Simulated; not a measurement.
# Si_Li in LiF (Fm-3m), charge −1

One charge state (−1) of a substitutional impurity in LiF (Fm-3m), run in a cell of 54 host atoms with 1 Li taken out and 1 Si put in.

Main program and level: unnamed code; plane-wave PAW DFT, PBEsol; relaxation and single points of a defect supercell at fixed charge in a uniform background.

**1. The starting structure**

The cell holds 54 atoms: 26 Li, 27 F and 1 Si. Cell: a = 8.499 Å, b = 8.499 Å, c = 8.499 Å, α = 60.0°, β = 60.0°, γ = 60.0°. It derives from LiF (space group Fm-3m). Nearest the centre at fractional (0.667, 0.667, 0.333): Si51 at 0.00 Å, F28 at 2.00 Å, F34 at 2.00 Å, F32 at 2.00 Å, F44 at 2.00 Å, F46 at 2.00 Å, F50 at 2.00 Å, Li13 at 2.83 Å. The cell carries charge −1.

Known beforehand: the electronic dielectric constant, 2.09, and the static one, 9.46, from a response run on this crystal (DFPT, PBEsol) at that run's own cell.

The cell's shortest repeat is 8.5 Å.

**2. Geometry, PBEsol**

Random displacements of about 0.05 Å break the site symmetry at the start, so that the relaxation can reach a distorted minimum if there is one. Forces are taken at one point at (¼, ¼, ¼). The cell holds 1 electron more than the neutral one, with a uniform background that keeps it neutral on the whole.

File qm1.relax/input.yaml:

```yaml
crystal:
  lattice:
    - [0.0, 6.00988155, 6.00988155]
    - [6.00988155, 0.0, 6.00988155]
    - [6.00988155, 6.00988155, 0.0]
  atoms:
    - { symbol: Li, position: [0.0, 0.0, 0.0] }
    - { symbol: F, position: [0.16666667, 0.16666667, 0.16666667] }
    - { symbol: Li, position: [0.0, 0.0, 0.33333333] }
    - { symbol: F, position: [0.16666667, 0.16666667, 0.5] }
    - { symbol: Li, position: [0.0, 0.0, 0.66666667] }
    - { symbol: F, position: [0.16666667, 0.16666667, 0.83333333] }
    - { symbol: Li, position: [0.0, 0.33333333, 0.0] }
    - { symbol: F, position: [0.16666667, 0.5, 0.16666667] }
    - { symbol: Li, position: [0.0, 0.33333333, 0.33333333] }
    - { symbol: F, position: [0.16666667, 0.5, 0.5] }
    - { symbol: Li, position: [0.0, 0.33333333, 0.66666667] }
    - { symbol: F, position: [0.16666667, 0.5, 0.83333333] }
    - { symbol: Li, position: [0.0, 0.66666667, 0.0] }
    - { symbol: F, position: [0.16666667, 0.83333333, 0.16666667] }
    - { symbol: Li, position: [0.0, 0.66666667, 0.33333333] }
    - { symbol: F, position: [0.16666667, 0.83333333, 0.5] }
    - { symbol: Li, position: [0.0, 0.66666667, 0.66666667] }
    - { symbol: F, position: [0.16666667, 0.83333333, 0.83333333] }
    - { symbol: Li, position: [0.33333333, 0.0, 0.0] }
    - { symbol: F, position: [0.5, 0.16666667, 0.16666667] }
    - { symbol: Li, position: [0.33333333, 0.0, 0.33333333] }
    - { symbol: F, position: [0.5, 0.16666667, 0.5] }
    - { symbol: Li, position: [0.33333333, 0.0, 0.66666667] }
    - { symbol: F, position: [0.5, 0.16666667, 0.83333333] }
    - { symbol: Li, position: [0.33333333, 0.33333333, 0.0] }
    - { symbol: F, position: [0.5, 0.5, 0.16666667] }
    - { symbol: Li, position: [0.33333333, 0.33333333, 0.33333333] }
    - { symbol: F, position: [0.5, 0.5, 0.5] }
    - { symbol: Li, position: [0.33333333, 0.33333333, 0.66666667] }
    - { symbol: F, position: [0.5, 0.5, 0.83333333] }
    - { symbol: Li, position: [0.33333333, 0.66666667, 0.0] }
    - { symbol: F, position: [0.5, 0.83333333, 0.16666667] }
    - { symbol: Li, position: [0.33333333, 0.66666667, 0.33333333] }
    - { symbol: F, position: [0.5, 0.83333333, 0.5] }
    - { symbol: Li, position: [0.33333333, 0.66666667, 0.66666667] }
    - { symbol: F, position: [0.5, 0.83333333, 0.83333333] }
    - { symbol: Li, position: [0.66666667, 0.0, 0.0] }
    - { symbol: F, position: [0.83333333, 0.16666667, 0.16666667] }
    - { symbol: Li, position: [0.66666667, 0.0, 0.33333333] }
    - { symbol: F, position: [0.83333333, 0.16666667, 0.5] }
    - { symbol: Li, position: [0.66666667, 0.0, 0.66666667] }
    - { symbol: F, position: [0.83333333, 0.16666667, 0.83333333] }
    - { symbol: Li, position: [0.66666667, 0.33333333, 0.0] }
    - { symbol: F, position: [0.83333333, 0.5, 0.16666667] }
    - { symbol: Li, position: [0.66666667, 0.33333333, 0.33333333] }
    - { symbol: F, position: [0.83333333, 0.5, 0.5] }
    - { symbol: Li, position: [0.66666667, 0.33333333, 0.66666667] }
    - { symbol: F, position: [0.83333333, 0.5, 0.83333333] }
    - { symbol: Li, position: [0.66666667, 0.66666667, 0.0] }
    - { symbol: F, position: [0.83333333, 0.83333333, 0.16666667] }
    - { symbol: Si, position: [0.66666667, 0.66666667, 0.33333333] }
    - { symbol: F, position: [0.83333333, 0.83333333, 0.5] }
    - { symbol: Li, position: [0.66666667, 0.66666667, 0.66666667] }
    - { symbol: F, position: [0.83333333, 0.83333333, 0.83333333] }
  host:
    repeats: [3, 3, 3]
    atoms:
      - { symbol: Li, position: [0.0, 0.0, 0.0] }
      - { symbol: F, position: [0.5, 0.5, 0.5] }
total_charge: -1
basis:
  ecutwfc: 420
  xc_grid: 2
hamiltonian:
  xc: pbesol
  pseudopotentials: { kind: paw, paw: { folder: soft_1 }, xc_functional: pbe }
kpoints:
  mp_grid: { grid: [1, 1, 1], shift: [0.25, 0.25, 0.25] }
scf:
  occupations: { method: fixed }
  max_iter: 100
output:
  forces: true
  charged_corrections:
    epsilon: 2.09
    static_epsilon: 9.46
    defect_position: [0.666667, 0.666667, 0.333333]
relax:
  f_tol: 0.02
  max_steps: 80
  random_displacement: { amplitude: 0.05, seed: 1623 }
checkpoint:
  write: "../qm1.relax.run"
  compress: false
  write_wavefunctions: true
  write_every: 100000
```

Command:

```sh
> dft run input.yaml --threads 4 --pin off --max-ram 7536MiB --backend cpu --events-out ev --progress --plain --runs-dir out
```

Numbers of over 12 decimals in the logs are rounded to 6 here.

Log:

```text
[... repeated set-up lines and file paths are left out, and long positions are rounded to six places ...]
Engine: dft, x86_64-unknown-linux-gnu
Pseudopotentials: kind: paw
Pseudopotential: Li, paw, valence charge 3, recommended cutoff 420 eV (normal), soft_1/Li.paw
Pseudopotential: F, paw, valence charge 7, recommended cutoff 420 eV (normal), soft_1/F.paw
Pseudopotential: Si, paw, valence charge 4, recommended cutoff 420 eV (normal), soft_1/Si.paw
Functional definition: PBEsol
  exchange = pbesol_x
  correlation = pbesol_c
Crystal: 54 atoms, lattice volume = 434.138 Å³
Basis set: ecut = 420 eV, 8441 PW (Γ), exchange–correlation on 120×120×120 points (8 copies of the dense FFT grid, shifted against one another)
Bands: 190, of which v1, the nominal top of the filled ones, is band 136 counted from 1 (135 counted from 0)
Symmetry: 1 space group operations
k-points: 1
Non-local potential: Li, projectors of the file, l = 0: 3, l = 1: 2, l = 2: 1
Non-local potential: F, projectors of the file, l = 0: 2, l = 1: 2, l = 2: 1
Non-local potential: Si, projectors of the file, l = 0: 2, l = 1: 2, l = 2: 1
PAW form: soft (Blöchl's): semilocal exchange-correlation on the pseudo side does not see the compensation charge
PAW frozen core: F, regenerated for the run's functional, and the local potential with it (the file was generated under x = pbe(κ = 0.804, μ = 0.219515), c = pbe(β = 0.066725))
PAW frozen core: Si, regenerated for the run's functional, and the local potential with it (the file was generated under x = pbe(κ = 0.804, μ = 0.219515), c = pbe(β = 0.066725))
PAW one-centre angular grid: Li, 110 points (default); XC on 64 Gauss nodes
PAW one-centre angular grid: F, 110 points (default); XC on 64 Gauss nodes
PAW one-centre angular grid: Si, 110 points (default); XC on 64 Gauss nodes
Initial density: superposition of atomic densities (chi_scale 0.1, normalization cell, long waves kept (reshape's long-wave potential 0.04 eV rms))
Initial wavefunctions: pseudopotential atomic-orbital guess
Functional: x = pbesol(κ = 0.804, μ = 0.123457), c = pbesol(β = 0.046)
SCF iter   1: F=—  HF=-27573.872070 eV  |F-HF|=—  |Δ(HF+E_count)|=         —  Δρ=6.90e-2  dr2=1.46e1  ethr=3.10e-3  ⟨swp⟩=4.0  Hψ=605  notcnv=0  defer=47
preconditioner: auto → Resta (q_TF=auto, 2.524 Å⁻¹)  ε∞=3.4  [insulator: Δε(μ)=0.511 eV  Ē_g=14.855 eV  n_scr=112 (ndim 8)  ℏωp=23.0 eV  f_vac=0.000  ε∞_Penn≈3.4]
SCF iter   2: F=—  HF=-27573.014444 eV  |F-HF|=—  |Δ(HF+E_count)|=   8.58e-1  Δρ=3.42e-2  dr2=2.69e0  ethr=3.10e-3  ⟨swp⟩=2.0  Hψ=288  notcnv=0  defer=47
SCF iter   3: F=—  HF=-27573.478654 eV  |F-HF|=—  |Δ(HF+E_count)|=   4.64e-1  Δρ=1.61e-2  dr2=7.36e-1  ethr=9.90e-4  ⟨swp⟩=2.0  Hψ=146  notcnv=0  defer=51
SCF iter   4: F=—  HF=-27573.580406 eV  |F-HF|=—  |Δ(HF+E_count)|=   1.02e-1  Δρ=8.10e-3  dr2=3.43e-1  ethr=2.71e-4  ⟨swp⟩=2.0  Hψ=228  notcnv=0  defer=52
SCF iter   5: F=—  HF=-27573.569293 eV  |F-HF|=—  |Δ(HF+E_count)|=   1.11e-2  Δρ=4.19e-3  dr2=8.56e-2  ethr=1.26e-4  ⟨swp⟩=2.0  Hψ=183  notcnv=0  defer=52
SCF iter   6: F=—  HF=-27573.568285 eV  |F-HF|=—  |Δ(HF+E_count)|=   1.01e-3  Δρ=1.75e-3  dr2=2.13e-2  ethr=3.15e-5  ⟨swp⟩=2.0  Hψ=147  notcnv=0  defer=52
SCF iter   7: F=—  HF=-27573.566537 eV  |F-HF|=—  |Δ(HF+E_count)|=   1.75e-3  Δρ=1.21e-3  dr2=7.40e-3  ethr=7.82e-6  ⟨swp⟩=2.0  Hψ=147  notcnv=0  defer=52
SCF iter   8: F=—  HF=-27573.566891 eV  |F-HF|=—  |Δ(HF+E_count)|=   3.53e-4  Δρ=4.61e-4  dr2=1.27e-3  ethr=2.72e-6  ⟨swp⟩=2.0  Hψ=194  notcnv=0  defer=48
SCF iter   9: F=—  HF=-27573.566855 eV  |F-HF|=—  |Δ(HF+E_count)|=   3.58e-5  Δρ=2.44e-4  dr2=2.46e-4  ethr=4.66e-7  ⟨swp⟩=2.0  Hψ=227  notcnv=0  defer=52
SCF iter  10: F=—  HF=-27573.566826 eV  |F-HF|=—  |Δ(HF+E_count)|=   2.84e-5  Δρ=8.65e-5  dr2=3.37e-5  ethr=9.04e-8  ⟨swp⟩=2.0  Hψ=253  notcnv=0  defer=52
SCF iter  11: F=-27573.566820 eV  HF=-27573.566822 eV  |F-HF|=1.47e-6  |Δ(HF+E_count)|=   4.49e-6  Δρ=2.41e-5  dr2=3.13e-6  ethr=3.68e-9  ⟨swp⟩=4.0  Hψ=442  notcnv=0
SCF 1 converged in 11 iterations: F = -27573.566820 eV  dr2 = 3.13e-6
  greatest PAW one-centre occupation: 1.000 electrons in one spin orbital (limit 2), on the Li atom at site 48 (counted from 0), in its partial waves of l = 0
relax step   1: F+E_penalty+E_count = -27573.56682032 eV  Δ(F+E_penalty+E_count) = +0.000e0 eV  max|allowed force component| = 2.916e0 eV/Å  Δτ_max = 0.0000 Å  (11 SCF iters, dr2 threshold 1.00e-5 eV, accepted)
[... the SCF cycles and remarks between the steps are left out from here to the last step ...]
relax step   2: F+E_penalty+E_count = -27575.50843643 eV  Δ(F+E_penalty+E_count) = -1.942e0 eV  max|allowed force component| = 2.557e0 eV/Å  Δτ_max = 0.1284 Å  (8 SCF iters, dr2 threshold 1.00e-4 eV, accepted)
relax step   3: F+E_penalty+E_count = -27577.94346197 eV  Δ(F+E_penalty+E_count) = -2.435e0 eV  max|allowed force component| = 1.458e0 eV/Å  Δτ_max = 0.1958 Å  (7 SCF iters, dr2 threshold 1.00e-4 eV, accepted)
relax step   4: F+E_penalty+E_count = -27578.60018454 eV  Δ(F+E_penalty+E_count) = -6.567e-1 eV  max|allowed force component| = 2.688e-1 eV/Å  Δτ_max = 0.2000 Å  (6 SCF iters, dr2 threshold 1.00e-4 eV, accepted)
relax step   5: F+E_penalty+E_count = -27578.67686424 eV  Δ(F+E_penalty+E_count) = -7.668e-2 eV  max|allowed force component| = 2.134e-1 eV/Å  Δτ_max = 0.0432 Å  (6 SCF iters, dr2 threshold 4.52e-6 eV, accepted)
relax step   6: F+E_penalty+E_count = -27578.72230330 eV  Δ(F+E_penalty+E_count) = -4.544e-2 eV  max|allowed force component| = 2.365e-1 eV/Å  Δτ_max = 0.0651 Å  (7 SCF iters, dr2 threshold 2.85e-6 eV, accepted)
relax step   7: F+E_penalty+E_count = -27578.76396998 eV  Δ(F+E_penalty+E_count) = -4.167e-2 eV  max|allowed force component| = 2.372e-1 eV/Å  Δτ_max = 0.0788 Å  (6 SCF iters, dr2 threshold 3.53e-5 eV, accepted)
relax step   8: F+E_penalty+E_count = -27578.80742963 eV  Δ(F+E_penalty+E_count) = -4.346e-2 eV  max|allowed force component| = 3.348e-1 eV/Å  Δτ_max = 0.1947 Å  (6 SCF iters, dr2 threshold 5.63e-5 eV, accepted)
relax step   9: F+E_penalty+E_count = -27579.08066920 eV  Δ(F+E_penalty+E_count) = -2.732e-1 eV  max|allowed force component| = 2.425e-1 eV/Å  Δτ_max = 0.2000 Å  (6 SCF iters, dr2 threshold 1.00e-4 eV, accepted)
relax step  10: F+E_penalty+E_count = -27579.06606974 eV  Δ(F+E_penalty+E_count) = +1.460e-2 eV  max|allowed force component| = 4.965e-1 eV/Å  Δτ_max = 0.1946 Å  (6 SCF iters, dr2 threshold 3.09e-5 eV, rejected (line search))
relax step  11: F+E_penalty+E_count = -27579.13331648 eV  Δ(F+E_penalty+E_count) = -5.265e-2 eV  max|allowed force component| = 2.735e-1 eV/Å  Δτ_max = 0.0909 Å  (9 SCF iters, accepted)
relax step  12: F+E_penalty+E_count = -27579.15713116 eV  Δ(F+E_penalty+E_count) = -2.381e-2 eV  max|allowed force component| = 1.255e-1 eV/Å  Δτ_max = 0.0691 Å  (5 SCF iters, dr2 threshold 3.92e-5 eV, accepted)
relax step  13: F+E_penalty+E_count = -27579.15831265 eV  Δ(F+E_penalty+E_count) = -1.181e-3 eV  max|allowed force component| = 1.041e-1 eV/Å  Δτ_max = 0.0436 Å  (6 SCF iters, dr2 threshold 3.31e-6 eV, accepted)
relax step  14: F+E_penalty+E_count = -27579.16340278 eV  Δ(F+E_penalty+E_count) = -5.090e-3 eV  max|allowed force component| = 1.457e-2 eV/Å  Δτ_max = 0.0300 Å  (5 SCF iters, dr2 threshold 2.28e-6 eV, accepted)
iter 1 solved again at ethr=6.83e-10 eV; its pass at ethr=3.10e-3 eV (dr2=1.86e-6 eV) is discarded
SCF iter   1: F=—  HF=-27579.163517 eV  |F-HF|=—  |Δ(HF+E_count)|=         —  Δρ=2.58e-5  dr2=1.86e-6  ethr=6.83e-10  ⟨swp⟩=1.0  Hψ=442  notcnv=0  defer=47
SCF iter   2: F=—  HF=-27579.163404 eV  |F-HF|=—  |Δ(HF+E_count)|=   1.13e-4  Δρ=7.76e-6  dr2=2.83e-7  ethr=6.83e-10  ⟨swp⟩=2.0  Hψ=279  notcnv=0  defer=47
SCF iter   3: F=—  HF=-27579.163404 eV  |F-HF|=—  |Δ(HF+E_count)|=   3.65e-8  Δρ=4.44e-6  dr2=1.14e-7  ethr=3.68e-11  ⟨swp⟩=3.0  Hψ=461  notcnv=0
SCF iter   4: F=-27579.163404 eV  HF=-27579.163404 eV  |F-HF|=5.96e-9  |Δ(HF+E_count)|=   3.62e-8  Δρ=2.09e-6  dr2=1.26e-8  ethr=3.68e-11  ⟨swp⟩=3.0  Hψ=466  notcnv=0
SCF 15 converged in 4 iterations: F = -27579.163404 eV  dr2 = 1.26e-8
relax step  15: F+E_penalty+E_count = -27579.16340365 eV  Δ(F+E_penalty+E_count) = -8.716e-7 eV  max|allowed force component| = 1.432e-2 eV/Å  Δτ_max = 0.0000 Å  (4 SCF iters, accepted)
NSCF: frozen V_eff on 1 k-points
the band table was solved once a step of the walk had ended and its energy, with any forces and stress, was formed, with the checks that follow a solve (910 applications of the Hamiltonian). They found nothing against the state; [...]
SCF converged after 4 iterations
Free energy (F): -27579.163404 eV
Harris-Foulkes:  -27579.163404 eV  (|F-HF|=5.96e-9)
Internal energy: -27579.163404 eV  (E = F + TS)
E sigma→0 (E₀):  -27579.163404 eV
Fermi energy:    7.813400 eV
--- Per-component energies (eV) ---
  E_band       = -2987.346918
  E_kinetic    = 5876.213902
  E_local      = -17691.501238  (includes V_loc(G=0)·N_el)
  E_nonlocal   = 1890.853098
  E_hartree    = 6192.747989
  E_xc         = -2376.633959
  E_vxc        = -3046.098826  (∫ρ·V_xc dr)
  E_paw        = -6442.871173  (= ΣΔE_a)
  E_vpaw       = -2402.340748  (= ΣTr[D̂ρ^β])
  E_aug_tail   = 0.026003  (compensation charges beyond the density's cutoff)
  E_ewald      = -15029.175538
  E_core_change = 1.177513  (= ΣΔE_core)
  E_smearing   = -0.000000  (= −TS)
  E_closure    = -0.000000  (closes the sum)
  E_deformation_potential = -15.984509  (in the stress; not in F)
  Σ components = -27579.163404   (vs F -27579.163404, Δ=0.00e0)
--- Forces (eV/Å), atoms counted from 1 ---
  atom   1  Li    -0.00073991    -0.00235964     0.00136072
  atom   2  F      0.00096109    -0.00172556    -0.00382415
  [... 25 atoms left out ...]
  atom  28  F     -0.00597497    -0.00987854     0.00989693
  [... 3 atoms left out ...]
  atom  32  F      0.00042036     0.01431525    -0.00804594
  [... 1 atom left out ...]
  atom  34  F     -0.00455029     0.01276029     0.01257434
  atom  35  Li    -0.00321439     0.00156601    -0.00058550
  [... 8 atoms left out ...]
  atom  44  F      0.00801320     0.00229106    -0.00555722
  [... 1 atom left out ...]
  atom  46  F      0.00369448    -0.00455041     0.00504677
  atom  47  Li     0.00105799     0.00108552     0.00103547
  [... 2 atoms left out ...]
  atom  50  F      0.00720721     0.00732780    -0.00417697
  atom  51  Si    -0.00195552    -0.01397547    -0.00436067
  [... 1 atom left out ...]
  atom  53  Li     0.01107912     0.01009663    -0.00293448
  [... 1 atom left out ...]
  max |Σ_I F_I| component: 1.26e-5 eV/Å
--- Charged-cell corrections in eV (Makov–Payne, q = -1.000 e, ε = 9.460) ---
  F (periodic)     = -27579.163404  (uncorrected; the corrections below are reported, never added to it)
  E_corr1          = +0.290309  (monopole, q²α_M/2εL)
  F Makov-Payne    = -27578.873094  (F + E_corr1; no measured alignment; for a localised charge, not one spread in a band: unchecked)
  no potential alignment in this run, which stands beside a crystal: run the host's input off dft write-host-input, and read the two finished runs by dft place-levels (neither reads a slab, a wire or a sheet, whose cell leaves a vacuum)
--- Band table (eV) ---
  k-point 0: bands = ["-39.1330", "-39.0806", "-39.0354", "-39.0202", [... 182 left out ...] "18.7135", "18.7154", "18.7484", "19.0489"]
--- Relaxed structure (15 steps of the walk, 14 accepted, 0 SCFs on fresh bases) ---
  F+E_penalty+E_count = -27579.16340365 eV   max|allowed force component| = 1.432e-2 eV/Å
  atoms:
    - { symbol: Li, position: [0.000693, -0.000666, -0.005821] }
    - { symbol: F, position: [0.166268, 0.165395, 0.164231] }
    [... 25 atoms left out ...]
    - { symbol: F, position: [0.471606, 0.470853, 0.535164] }
    [... 3 atoms left out ...]
    - { symbol: F, position: [0.471997, 0.865848, 0.139946] }
    [... 1 atom left out ...]
    - { symbol: F, position: [0.437099, 0.850857, 0.520360] }
    - { symbol: Li, position: [0.327010, 0.656825, 0.672420] }
    [... 8 atoms left out ...]
    - { symbol: F, position: [0.866694, 0.471096, 0.139652] }
    [... 1 atom left out ...]
    - { symbol: F, position: [0.852237, 0.437382, 0.520322] }
    - { symbol: Li, position: [0.657938, 0.326555, 0.672104] }
    [... 2 atoms left out ...]
    - { symbol: F, position: [0.852267, 0.850746, 0.106199] }
    - { symbol: Si, position: [0.696757, 0.696366, 0.365557] }
    [... 1 atom left out ...]
    - { symbol: Li, position: [0.677844, 0.676535, 0.679392] }
    [... 1 atom left out ...]
```

It took 76 s on 4 threads of Intel Xeon Platinum 8375C at 2.90GHz (Ice Lake), shared host; peak memory 0.88 GiB; 3 min of CPU time.

Relaxation path:

```csv
step,energy less that of the first step (eV),largest force component (eV/Å)
1,0.0000,2.9164
2,-1.9416,2.5572
3,-4.3766,1.4583
4,-5.0334,0.2688
5,-5.1100,0.2134
6,-5.1555,0.2365
7,-5.1971,0.2372
8,-5.2406,0.3348
9,-5.5138,0.2425
10,-5.4993,0.4965
11,-5.5665,0.2735
12,-5.5903,0.1255
13,-5.5915,0.1041
14,-5.5966,0.0146
15,-5.5966,0.0143
```

Relaxation step 10 was tried and not accepted.

The atoms that moved most (Å, from the sites as typed, ahead of the random displacement, the mean shift of all atoms taken out):

| atom | dx | dy | dz | length |
| --- | --- | --- | --- | --- |
| Si51 | 0.371 | 0.367 | 0.368 | 0.639 |
| F34 | 0.226 | -0.263 | -0.264 | 0.436 |
| F50 | -0.260 | -0.257 | 0.227 | 0.430 |
| F46 | -0.255 | 0.229 | -0.254 | 0.427 |
| F28 | 0.035 | 0.034 | -0.338 | 0.341 |
| F44 | -0.337 | 0.031 | 0.035 | 0.341 |
| F32 | 0.034 | -0.336 | 0.035 | 0.340 |
| F52 | 0.183 | 0.181 | 0.184 | 0.316 |

The largest force component ends at 0.0143 eV/Å, within the tolerance of 0.02 eV/Å. The energy fell by 5.60 eV, counted from the randomly displaced start.

Neighbours of Si51 at the end:

| atom | distance (Å) |
| --- | --- |
| F34 | 2.062 |
| F46 | 2.063 |
| F50 | 2.063 |
| Li53 | 2.514 |
| Li39 | 2.514 |
| Li15 | 2.516 |
| F32 | 2.748 |
| F28 | 2.750 |
| F44 | 2.752 |

Among the bonds that opened: F28–Si51 2.00 to 2.75 Å; F32–Si51 2.00 to 2.75 Å; F44–Si51 2.00 to 2.75 Å.

(Part 1 of 2 ends here.)

[Logs are printed without paths, hosts, clocks, repeated set-up lines and the standing remarks that a program may print on its own settings, such as how far it seeks lower states.]

[Hosts, paths, dates, database ids (printed as entryN), source tags and the programs' standing remarks are cut or masked in the printed files.]

[A defect's name tells the site on which it was built; relaxed atoms can leave that site.]

[For some hosts the program warned that the k-mesh of the response run may be too coarse for force constants and the static dielectric constant; such warnings are not shown here.]
